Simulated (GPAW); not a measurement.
```
! title: A GW chain in GPAW: GaN (F-43m)
! method: DFT, PBE, plane waves, PAW (and 1 further level or step)
! program: GPAW 26.7.0
! settings of one run: cutoff 600 eV, GPAW PAW setups 1.2.1 data release, 6×6×6 k-mesh, nbands 350
! cost: 4 runs, 97 s in all on 4 MPI ranks of Arm Neoverse V1, shared host (the runs of this entry)
! notes: The cell and positions are those that the Materials Project relaxed with its own functionals (PBE, PBE+U or r2SCAN), kept fixed. This is not the form that GaN usually takes at ambient conditions. Limits: no spin-orbit coupling. Bands and cutoff are finite, so the gap is not at the basis limit. The miss can reach some tenths of an eV and take either sign; the mesh is an error of its own.
! PBE gap: 1.80 eV, direct
! G0W0 gap on the mesh: 3.28 eV
! GW settings: 6×6×6 mesh, 158 bands, screening to 210 eV, Godby-Needs plasmon pole
! known limits: not at the basis limit; no spin-orbit coupling
CELL_PARAMETERS angstrom
0.00000 2.25350 2.25350
2.25350 0.00000 2.25350
2.25350 2.25350 0.00000
ATOMIC_POSITIONS crystal
Ga 0.00000 0.00000 0.00000
N 0.75000 0.75000 0.75000
```

[Paths, hosts, dates, memory and timing lines, banners, echoed tables and standing remarks are left out of the program output.]

[Logs are printed without paths, hosts, clocks, repeated set-up lines and the standing remarks that a program may print on its own settings, such as how far it seeks lower states.]

[Runs of the session that timed out or met a known fault of the program may be left out.]

[Hosts, paths, dates, database ids (printed as entryN), source tags and the programs' standing remarks are cut or masked in the printed files.]
